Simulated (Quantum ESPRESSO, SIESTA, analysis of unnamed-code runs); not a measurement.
# SiC (F-43m):P_Si, a ladder of methods on one cell (SIESTA and Quantum ESPRESSO), part 2 of 3

Question: at which Fermi levels does P_Si in SiC (F-43m) change its charge, and how much of the answer depends on the basis and the program? The model is a cell of 54 host atoms with 1 Si taken out and 1 P put in.

SIESTA and Quantum ESPRESSO ; SIESTA numerical-orbital DFT, PBEsol, DZP basis, PseudoDojo 0.4.1 potentials converted to PSML; charged supercells in a uniform background, point-charge correction with alignment at far sites.

So far. Step 2 (Band edges): The gap at this level is 1.23 eV.

### Step 3. Relaxing each charge state

Level of this step: SIESTA numerical-orbital DFT, PBEsol, DZP basis, PseudoDojo 0.4.1 potentials converted to PSML; relaxation of all atoms of a defect supercell (SIESTA).

Each state starts from the atoms near the defect displaced at random, so that no symmetry of the ideal site is imposed. An odd electron count needs spin polarisation, and the total moment is held fixed to keep the state apart from its neighbours in spin. Charge 0 is shown in full.

defect.fdf

```
SystemName                      Si26PC27
SystemLabel                     defect
NumberOfSpecies                 3
NumberOfAtoms                   54
%block ChemicalSpeciesLabel
  1   14 Si
  2    6 C
  3   15 P
%endblock ChemicalSpeciesLabel
LatticeConstant                 1.0 Ang
%block LatticeVectors
     0.000003000     6.564408000     6.564408000
     6.564408000     0.000003000     6.564408000
     6.564408000     6.564408000     0.000003000
%endblock LatticeVectors
AtomicCoordinatesFormat         Fractional
%block AtomicCoordinatesAndAtomicSpecies
     0.002373404     0.004517652    -0.001411156  1
     0.083332324     0.083332324     0.083332324  2
    -0.000809435    -0.005781783     0.335586622  1
     0.079818252     0.079888672     0.422335842  2
    -0.006237256     0.000079653     0.669500455  1
     0.084069787     0.087804294     0.743937055  2
     0.004103667     0.336834927    -0.003917491  1
     0.077193102     0.420561079     0.085601944  2
     0.000001066     0.333334400     0.333334400  1
     0.083332324     0.416665657     0.416665657  2
     0.000001066     0.333334400     0.666667733  1
     0.089603798     0.416220234     0.747956299  2
     0.005893125     0.666802949    -0.004612185  1
     0.088847033     0.746414921     0.084906191  2
     0.000001066     0.666667733     0.333334400  1
     0.087683173     0.753192268     0.412428649  2
     0.000139092     0.670943525     0.660589529  1
     0.082356297     0.748773318     0.745945353  2
     0.333334400     0.000001066     0.000001066  1
     0.416665657     0.083332324     0.083332324  2
     0.328854065     0.005502200     0.330932003  1
     0.422501697     0.080127173     0.413089344  2
     0.333307567    -0.006206589     0.669633221  1
     0.416665657     0.083332324     0.749998991  2
     0.330558571     0.336702427     0.004109055  1
     0.411528445     0.417991047     0.088600050  2
     0.333334400     0.333334400     0.333334400  1
     0.423024053     0.415982789     0.413115546  2
     0.337024259     0.330468364     0.662022170  1
     0.418431888     0.414877419     0.755094212  2
     0.333618418     0.666228962    -0.005294219  1
     0.416665657     0.749998991     0.083332324  2
     0.332024990     0.661125438     0.335732717  1
     0.419088983     0.751704267     0.410089537  2
     0.333723779     0.669630460     0.669653678  3
     0.419457307     0.752198622     0.751560936  2
     0.666667733     0.000001066     0.000001066  1
     0.749998991     0.083332324     0.083332324  2
     0.665856149     0.006438325     0.330303487  1
     0.749998991     0.083332324     0.416665657  2
     0.666667733     0.000001066     0.666667733  1
     0.749998991     0.083332324     0.749998991  2
     0.669596349     0.333078637     0.003450131  1
     0.749998991     0.416665657     0.083332324  2
     0.666358710     0.328981662     0.339414171  1
     0.748062951     0.423058452     0.415754239  2
     0.668063460     0.327317726     0.671121943  1
     0.753948496     0.410368103     0.751143408  2
     0.666667733     0.666667733     0.000001066  1
     0.749998991     0.749998991     0.083332324  2
     0.663350584     0.666879600     0.330296486  1
     0.756082977     0.747340913     0.412944283  2
     0.664521574     0.673144434     0.663481251  1
     0.749998991     0.749998991     0.749998991  2
%endblock AtomicCoordinatesAndAtomicSpecies
%block kgrid.MonkhorstPack
    2   0   0  0.50
    0   2   0  0.50
    0   0   2  0.50
%endblock kgrid.MonkhorstPack
XC.Functional                   GGA
XC.Authors                      PBEsol
PAO.BasisSize                   DZP
PAO.EnergyShift                 0.005 Ry
Mesh.Cutoff                     300 Ry
Spin                            polarized
%block DM.InitSpin
    18   0.200
    30   0.200
    34   0.200
    35   0.200
    36   0.200
%endblock DM.InitSpin
Spin.Fix                        true
Spin.Total                      1.0
OccupationFunction              FD
ElectronicTemperature           0.01 eV
MaxSCFIterations                150
SCF.MustConverge                true
SCF.Mixer.Method                Pulay
SCF.Mixer.Weight                0.1
SCF.Mixer.History               10
SCF.DM.Tolerance                3.0e-4
SCF.H.Tolerance                 3.0e-3 eV
WriteForces                     true
Charge.Mulliken                 end
SaveRho                         true
SaveElectrostaticPotential      true
Charge.Hirshfeld                end
Charge.Voronoi                  end
MD.TypeOfRun                    Broyden
MD.Steps                        90
MD.MaxForceTol                  0.04 eV/Ang
MD.MaxDispl                     0.15 Ang
WriteCoorStep                   true
AtomCoorFormatOut               Fractional
```

On the command line:

```bash
$ OMP_NUM_THREADS=1 siesta defect.fdf > defect.out
```

Log:

```text
Version         : 5.4.2

                           ***********************
                           *  WELCOME TO SIESTA  *
                           ***********************

[...]
reinit: Reading from file defect.fdf

reinit: -----------------------------------------------------------------------
reinit: System Name: Si26PC27
reinit: -----------------------------------------------------------------------
reinit: System Label: defect
reinit: -----------------------------------------------------------------------

[...]
initatom: Reading input for the pseudopotentials and atomic orbitals ----------
Species number:   1 Atomic number:   14 Label: Si
Species number:   2 Atomic number:    6 Label: C
Species number:   3 Atomic number:   15 Label: P

[... pseudopotential checks and orbital generation ...]

prinput: Basis input

PAO.BasisType split

%block ChemicalSpeciesLabel
    1   14 Si                      # Species index, atomic number, species label
    2    6 C                       # Species index, atomic number, species label
    3   15 P                       # Species index, atomic number, species label
%endblock ChemicalSpeciesLabel

%block PAO.Basis                 # Define Basis set
# WARNING: This information might be incomplete!
Si                    2                    # Species label, number of l-shells
 n=3   0   2                         # n, l, Nzeta
   5.819      3.988
   1.000      1.000
 n=3   1   2 P   1                   # n, l, Nzeta, Polarization, NzetaPol
   7.489      5.207
   1.000      1.000
C                     2                    # Species label, number of l-shells
 n=2   0   2                         # n, l, Nzeta
   4.859      3.157
   1.000      1.000
 n=2   1   2 P   1                   # n, l, Nzeta, Polarization, NzetaPol
   5.984      3.889
   1.000      1.000
P                     2                    # Species label, number of l-shells
 n=3   0   2                         # n, l, Nzeta
   5.233      3.525
   1.000      1.000
 n=3   1   2 P   1                   # n, l, Nzeta, Polarization, NzetaPol
[...]
%endblock PAO.Basis

prinput: ----------------------------------------------------------------------

coor:   Atomic-coordinates input format  =     Fractional

[...]
siesta: System type = bulk

initatomlists: Number of atoms, orbitals, and projectors:     54   702   702

[... echo of the settings ...]

siesta: k-grid: Number of k-points = 4
siesta: k-points from Monkhorst-Pack grid
siesta: k-cutoff (effective) =     9.283 Ang
siesta: k-point supercell and displacements
siesta: k-grid:     2     0     0      0.500
siesta: k-grid:     0     2     0      0.500
siesta: k-grid:     0     0     2      0.500

diag: Algorithm                                     = D&C
diag: Absolute tolerance                            =  0.100E-15
diag: Orthogonalization factor                      =  0.100E-05

superc: Internal auxiliary supercell:     3 x     3 x     3  =      27
superc: Number of atoms, orbitals, and projectors:   1458  18954  18954

                     ====================================
                        Begin Broyden opt. move =      0
                     ====================================

[...]
superc: Internal auxiliary supercell:     3 x     3 x     3  =      27
superc: Number of atoms, orbitals, and projectors:   1458  18954  18954

outcell: Unit cell vectors (Ang):
        0.000003    6.564408    6.564408
        6.564408    0.000003    6.564408
        6.564408    6.564408    0.000003

outcell: Cell vector modules (Ang)   :    9.283475    9.283475    9.283475
outcell: Cell angles (23,13,12) (deg):     60.0000     60.0000     60.0000
outcell: Cell volume (Ang**3)        :    565.7394
[...]
Initializing Density Matrix...

[...]
DM filled with atomic data (user-defined):

InitMesh: MESH = 80 x 80 x 80 = 512000
InitMesh: Mesh cutoff (required, used) =   300.000   307.859 Ry

[...]
iscf     Eharris(eV)        E_KS(eV)     FreeEng(eV)     dDmax     Ef_up Ef_dn(eV) dHmax(eV)
   scf:    1    -7276.993351    -7546.566743    -7546.567835  0.911908 -4.526533 -8.280425  8.235101
[...]
scf:    2    -7587.773645    -7568.108740    -7568.109144  0.033298 -4.559173 -7.865274  5.274781
[...]
scf:    3    -7610.188884    -7595.249620    -7595.249659  0.103501 -4.684326 -6.768230  2.210223
[...]
scf:    4    -7595.383355    -7596.054133    -7596.054618  0.029668 -4.566124 -6.553336  2.318282
[...]
scf:    5    -7596.323233    -7596.423288    -7596.423385  0.016609 -4.630995 -6.515916  0.787085
[...]
scf:    6    -7596.484653    -7596.466699    -7596.466825  0.006865 -4.617959 -6.496912  0.134272
[...]
scf:    7    -7596.482348    -7596.475538    -7596.475655  0.002531 -4.623359 -6.495725  0.065018
[...]
scf:    8    -7596.479743    -7596.477778    -7596.477887  0.001565 -4.628092 -6.485486  0.029014
[...]
scf:    9    -7596.478514    -7596.478177    -7596.478283  0.000802 -4.631160 -6.482325  0.014870
[...]
scf:   10    -7596.478277    -7596.478229    -7596.478334  0.000321 -4.632541 -6.482906  0.013951
[...]
spin moment: {S} , |S| = {        0.0        0.0    1.00000 }     1.00000

SCF Convergence by DM+H criterion
[...]
DM extrapolation coefficients:
1   1.00000
New DM after history re-use:

[...]
iscf     Eharris(eV)        E_KS(eV)     FreeEng(eV)     dDmax     Ef_up Ef_dn(eV) dHmax(eV)
   scf:    1    -7597.937309    -7597.927768    -7597.930798  0.001226 -4.525485 -6.561825  0.046908
[...]
scf:    2    -7597.923616    -7597.926670    -7597.929614  0.000902 -4.524386 -6.562125  0.112943
[...]
scf:    3    -7597.928300    -7597.928023    -7597.931022  0.000650 -4.525209 -6.561708  0.004660
[...]
scf:    4    -7597.928099    -7597.928062    -7597.931035  0.000077 -4.525240 -6.561831  0.001116
     spin moment: {S} , |S| = {        0.0        0.0    1.00000 }     1.00000

SCF Convergence by DM+H criterion
[...]
SCF cycle converged after 4 iterations

[...]
siesta: E_KS(eV) =            -7597.9281

siesta: Atomic forces (eV/Ang):
     1   -0.003433    0.007956   -0.011625
     2   -0.008300    0.007536   -0.014334
     3    0.008968    0.013768    0.006702
     4   -0.010810    0.014878    0.018501
     5   -0.004846    0.006850    0.013548
     6    0.012747    0.007477    0.001933
     7   -0.007020   -0.007823   -0.019138
     8   -0.021854   -0.000053   -0.004260
     9   -0.024813    0.006499    0.008147
    10   -0.003941   -0.005817   -0.001093
[...]
50   -0.006212   -0.001609   -0.002610
    51   -0.003725    0.008407    0.005947
    52    0.014424    0.011998   -0.001172
    53    0.017698    0.009733    0.003375
    54    0.029943   -0.002813   -0.003312
   Tot   -0.004421    0.001010    0.001083
   Max    0.029943
   Res    0.011013    sqrt( Sum f_i^2 / 3N )
   Max    0.029943    constrained

Stress tensor Voigt[x,y,z,yz,xz,xy] (kbar):       10.15       10.08       10.07        3.53        3.47        3.50
[...]
outcoor: Relaxed atomic coordinates (fractional):
    0.00025262    0.00066796   -0.00042934   1       1  Si
    0.08387937    0.08373398    0.08273591   2       2  C
   -0.00001916    0.00051984    0.33234689   1       3  Si
    0.08294734    0.08362401    0.41644560   2       4  C
    0.00042850    0.00224496    0.66530642   1       5  Si
    0.08369285    0.08357668    0.74967625   2       6  C
    0.00041150    0.33333294    0.00015035   1       7  Si
    0.08338729    0.41722116    0.08339549   2       8  C
   -0.00005030    0.33368707    0.33343995   1       9  Si
    0.08392557    0.41673453    0.41638650   2      10  C
    0.00080131    0.33346116    0.66614791   1      11  Si
    0.08411178    0.41654424    0.74993690   2      12  C
    0.00084654    0.66611788    0.00133786   1      13  Si
    0.08411359    0.75069906    0.08238744   2      14  C
    0.00089945    0.66650861    0.33233515   1      15  Si
    0.08407519    0.75028326    0.41548911   2      16  C
    0.00183475    0.66523780    0.66424946   1      17  Si
    0.09097578    0.74794937    0.74702556   2      18  C
    0.33332313    0.00022838   -0.00020033   1      19  Si
    0.41662867    0.08358766    0.08322300   2      20  C
[...]
0.33359227    0.66656974    0.66603164   3      35  P
[...]
0.66795369    0.33270492    0.33292362   1      45  Si
    0.74999800    0.41677775    0.41696152   2      46  C
    0.66888753    0.33398215    0.66587903   1      47  Si
    0.75087109    0.41654708    0.75026232   2      48  C
    0.66771837    0.66633418   -0.00059853   1      49  Si
    0.75015607    0.75060958    0.08272528   2      50  C
    0.66894985    0.66566816    0.33341442   1      51  Si
    0.75091006    0.75025029    0.41572632   2      52  C
    0.66969188    0.66520615    0.66448264   1      53  Si
    0.75091682    0.74999521    0.74944363   2      54  C

[...]
siesta: Final energy (eV):
siesta:  Band Struct. =   -2747.000844
siesta:       Kinetic =    4257.822857
siesta:       Hartree =     848.231693
[...]
siesta:         Exch. =   -2454.809333
siesta:         Corr. =    -306.509868
[...]
siesta:   Exch.-corr. =   -2761.319201
siesta:  Ion-electron =   -5703.968478
siesta:       Ion-ion =   -4238.694933
[...]
siesta:         Total =   -7597.928062
siesta:      Fermi_up =      -4.525240
siesta:      Fermi_dn =      -6.561831

siesta: Stress tensor (static) (eV/Ang**3):
siesta:     0.006334    0.002187    0.002167
siesta:     0.002187    0.006290    0.002206
siesta:     0.002167    0.002206    0.006284

siesta: Cell volume =        565.739362 Ang**3

siesta: Pressure (static):
siesta:                Solid            Molecule  Units
siesta:          -0.00006865         -0.00007030  Ry/Bohr**3
siesta:          -0.00630281         -0.00645444  eV/Ang**3
siesta:         -10.09821185        -10.34115751  kBar

[...]
mulliken: Qtot =      109.000

[...]
mulliken: Qtot =      108.000

Mulliken Atomic Populations:
Atom #   charge [q] valence [e]      Sz [e]  Species
     1    -0.115277    4.115277    0.028666  Si
     2     0.118152    3.881848    0.003157  C
     3    -0.115789    4.115789    0.028282  Si
     4     0.116459    3.883541    0.004047  C
     5    -0.104721    4.104721    0.036051  Si
     6     0.116820    3.883180    0.003482  C
     7    -0.115906    4.115906    0.028258  Si
     8     0.116612    3.883388    0.004070  C
     9    -0.123684    4.123684    0.031183  Si
    10     0.121187    3.878813    0.004611  C
    11    -0.122849    4.122849    0.030229  Si
    12     0.116314    3.883686    0.003720  C
    13    -0.104913    4.104913    0.035999  Si
    14     0.116738    3.883262    0.003459  C
    15    -0.122975    4.122975    0.030140  Si
    16     0.116281    3.883719    0.003631  C
    17    -0.104460    4.104460    0.033567  Si
    18     0.079382    3.920618    0.007424  C
    19    -0.124771    4.124771    0.029025  Si
    20     0.114662    3.885338    0.004422  C
[...]
35    -0.050671    5.050671    0.055133  P
[...]
45    -0.115939    4.115939    0.028307  Si
    46     0.116566    3.883434    0.004088  C
    47    -0.105504    4.105504    0.036006  Si
    48     0.116897    3.883103    0.003468  C
    49    -0.125061    4.125061    0.028955  Si
    50     0.114609    3.885391    0.004394  C
    51    -0.105289    4.105289    0.035954  Si
    52     0.116845    3.883155    0.003476  C
    53    -0.104882    4.104882    0.033521  Si
    54     0.114123    3.885877    0.004183  C
 Total    -0.000000                1.000000

[...]
Job completed
```

The steps and moves of this run count from the displaced start.

Step by step:

```csv
step,energy less that of the first step (eV),largest force (eV/Å)
0,0.0000,2.5322
1,-1.1882,1.1678
2,-1.3753,0.5332
3,-1.4238,0.1553
4,-1.4373,0.0910
5,-1.4450,0.0535
6,-1.4498,0.0333
```

The atoms that moved most (Å):

```csv
atom,dx,dy,dz,length
C36,-0.063,-0.061,-0.061,0.106
C34,0.061,0.058,-0.055,0.101
C18,0.002,0.064,0.051,0.082
C30,0.013,-0.071,0.035,0.081
Si51,0.013,0.057,0.029,0.065
Si23,0.022,-0.037,0.048,0.065
Si53,-0.046,0.041,-0.018,0.064
Si5,-0.013,0.016,0.058,0.062
```

Neighbours of P35 at the end:

```csv
atom,distance (Å)
C18,1.839
C30,1.839
C34,1.839
C36,1.842
Si17,3.094
Si29,3.096
Si33,3.099
Si21,3.099
Si47,3.100
Si51,3.101
Si13,3.101
Si23,3.103
Si25,3.103
Si31,3.105
Si5,3.105
Si53,3.107
```

Energies on the run's own zero. States near gap, by row:

```csv
spin,k,band,energy (eV),filled by count
up,0,105,-7.369,1
up,0,106,-7.368,1
up,0,107,-6.856,1
up,0,108,-6.855,1
up,0,109,-4.538,1
up,0,110,-4.504,0
up,0,111,-4.503,0
up,0,112,-3.903,0
up,0,113,-3.757,0
up,1,105,-7.513,1
up,1,106,-7.426,1
up,1,107,-7.185,1
up,1,108,-6.975,1
up,1,109,-5.109,1
up,1,110,-3.902,0
up,1,111,-3.875,0
up,1,112,-3.373,0
up,1,113,-3.318,0
down,0,104,-7.455,1
down,0,105,-7.36,1
down,0,106,-7.359,1
down,0,107,-6.847,1
down,0,108,-6.846,1
down,0,109,-4.442,0
down,0,110,-4.421,0
down,0,111,-4.42,0
down,0,112,-3.822,0
down,1,104,-7.53,1
down,1,105,-7.503,1
down,1,106,-7.416,1
down,1,107,-7.173,1
down,1,108,-6.967,1
down,1,109,-5.019,0
down,1,110,-3.823,0
down,1,111,-3.803,0
down,1,112,-3.297,0
```

Spin density in the ac plane at fractional y = 0.667, through the centre, with atoms of Si and P within 0.45 Å of it.

Ten even steps from '0' (0.01 × 1e-2 e/Å³) to '9' (1.36 × 1e-2 e/Å³), each cell a mean:
```
00122222101111222001111232
10122233200122222100122233
10012332100012222100112222
10011232100011222100011222
10001233210011122100001122
10000024311100011100000012
00000012210100000000000001
00001244101111000001111110
00112369613322222002222222
10123358831333233101333333
10012344420123332100123322
10002233210012222100012222
00000122100011122100001221
00000011100000011100000011
00000000000000000000000000
00001110000111110000111110
00111222101222232101222221
10122233200222233101232332
10012233210012222100123322
10011233210011221100122322
10001233210000111100011222
10000012210000011100000122
00000001100000000000000001
00011110000000110000001110
```
Columns run along a (9.3 Å), rows up along c (9.3 Å). Atoms in or near the plane, at fractional coordinates: Si at (0.00, 0.00), Si at (0.00, 0.33), Si at (0.00, 0.66), Si at (0.33, 0.00), Si at (0.33, 0.33), P at (0.33, 0.67), Si at (0.67, 0.00), Si at (0.67, 0.33), Si at (0.67, 0.66).

Valence density in the ac plane at fractional y = 0.667, through the centre, with atoms of Si and P within 0.45 Å of it. It is the smooth field of the valence electrons, not physical close to the nuclei.

Ten even steps from '0' (0.62 × 1e-1 e/Å³) to '9' (9.94 × 1e-1 e/Å³), each cell a mean:
```
01221122101221122002211221
33321001333210012333210012
35531001245420001355410001
36753101247641001257631001
36986322358974211358963211
46898655568997432358986432
25677785468776541246776531
02444465126644441014444430
01221234324421222002221221
33321012567520012333210012
45531001368631001355410002
36752101257742101357631001
36985321248984212358963212
46898542357997532358986432
25677652135666541246776531
02444442003433331014444430
01221122101211122012221221
33321011233210012333210012
45531001245420001355410002
36752101247642001357631001
36985321247974211358963212
46898542347997532358986432
25677652136676641246776531
02443442003443441014434430
```
Columns run along a (9.3 Å), rows up along c (9.3 Å). Atoms in or near the plane, at fractional coordinates: Si at (0.00, 0.00), Si at (0.00, 0.33), Si at (0.00, 0.66), Si at (0.33, 0.00), Si at (0.33, 0.33), P at (0.33, 0.67), Si at (0.67, 0.00), Si at (0.67, 0.33), Si at (0.67, 0.66).

The states that were run, at 2×2×2 shifted by half a step, on 1 MPI rank of Arm Neoverse V1, shared host:

```csv
charge,moment (μB),outcome,structures computed,largest displacement of a host atom from its site (Å),lowest empty less highest filled level (eV)
+1,0,converged,7,0.06,1.79
0,1,converged,7,0.06,-0.48
```

At charge 0 filled and empty levels, counted over both spins and all k-points, touch or overlap: the last carrier shares a level or a band, or the held moment keeps an electron of one spin above an empty level of the other.

Against the host's sites the lattice moves most at charge 0 (0.06 Å); the smallest move among the states is 0.06 Å.

[end of part 2 of 3]

[Logs are printed without paths, hosts, clocks, repeated set-up lines and the standing remarks that a program may print on its own settings, such as how far it seeks lower states.]

[Hosts, paths, dates, database ids (printed as entryN), source tags and the programs' standing remarks are cut or masked in the printed files.]

[For some hosts the program warned that the k-mesh of the response run may be too coarse for force constants and the static dielectric constant; such warnings are not shown here.]

[Charge tables in the logs are Mulliken or Hirshfeld populations, whose sizes and signs can differ; where basis functions stand at a vacancy, SIESTA counts their charge against the missing atom's valence.]

[In relaxation paths of CP2K, step 0 can be the structure after the first move, since the trajectory file begins there, and the last row can be the final structure solved once more.]

[This study's Quantum ESPRESSO runs used version 7.5.]
